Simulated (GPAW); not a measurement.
Two runs on GaP (P6_3mc).

It takes space group P6_3mc (No. 186, hexagonal). Conventional cell: a = 3.842 Å, b = 3.842 Å, c = 6.333 Å, α = 90.00°, β = 90.00°, γ = 120.00°. Nearest to Ga lie 4 P at 2.36 to 2.37 Å. P has 4 Ga at 2.36 to 2.37 Å nearest. Farther neighbours are not listed.

```
Ga P
1.0
     3.84172    0.00000    0.00000
    -1.92086    3.32703    0.00000
     0.00000    0.00000    6.33293
Ga P
2 2
Direct
  0.66667 0.33333 0.50005
  0.33333 0.66667 0.00005
  0.66667 0.33333 0.87395
  0.33333 0.66667 0.37395
```

The cell and positions are those that the Materials Project relaxed with its own functionals (PBE, PBE+U or r2SCAN), kept fixed. This is not the form that GaP usually takes at ambient conditions.

The first (GPAW, G0W0 on LDA, PAW, 3×3×2 mesh, 241 bands, screening to 120 eV, Godby-Needs plasmon pole) moved the gap on the mesh from 1.24 eV to 2.36 eV.

What gap does the second give (GPAW, G0W0 on LDA, extrapolated in the cutoff, PAW, 3×3×2 mesh, screening to 200 eV, Godby-Needs plasmon pole)?

2.44 eV, that is +0.08 eV from the first. 

These stock PAW sets were not made for GW; the filled d or f shell of Ga lies in the frozen core, which bears on start and correction.

In the G0W0, extrapolated in the cutoff run levels were corrected at 1 k point alone, so a gap called «on the mesh» is the least over those, and an edge elsewhere would be missed.

Measured cost of this study's runs, whether or not they are used above (GPAW, LDA, GaP, 4 atoms, cutoff 450 eV), all on 4 MPI ranks of Arm Neoverse V2, shared host:

| run | k-mesh | bands | screening cutoff | frequencies | wall time |
| --- | --- | --- | --- | --- | --- |
| SCF | 6×6×4 | – | – | – | 3.7 s |
| states at fixed density | 3×3×2 | 529 | – | – | 13 s |
| G0W0 | 3×3×2 | 241 | 120 eV | plasmon pole | 17 s |
| G0W0 | 3×3×2 | – | 200 eV | plasmon pole | 5 min |

Each time is that of one step. Some steps read the files of earlier runs, which need not all be listed here.

[Paths, hosts, dates, memory and timing lines, banners, echoed tables and standing remarks are left out of the program output.]

[Logs are printed without paths, hosts, clocks, repeated set-up lines and the standing remarks that a program may print on its own settings, such as how far it seeks lower states.]

[Runs of the session that timed out or met a known fault of the program may be left out.]

[Hosts, paths, dates, database ids (printed as entryN), source tags and the programs' standing remarks are cut or masked in the printed files.]
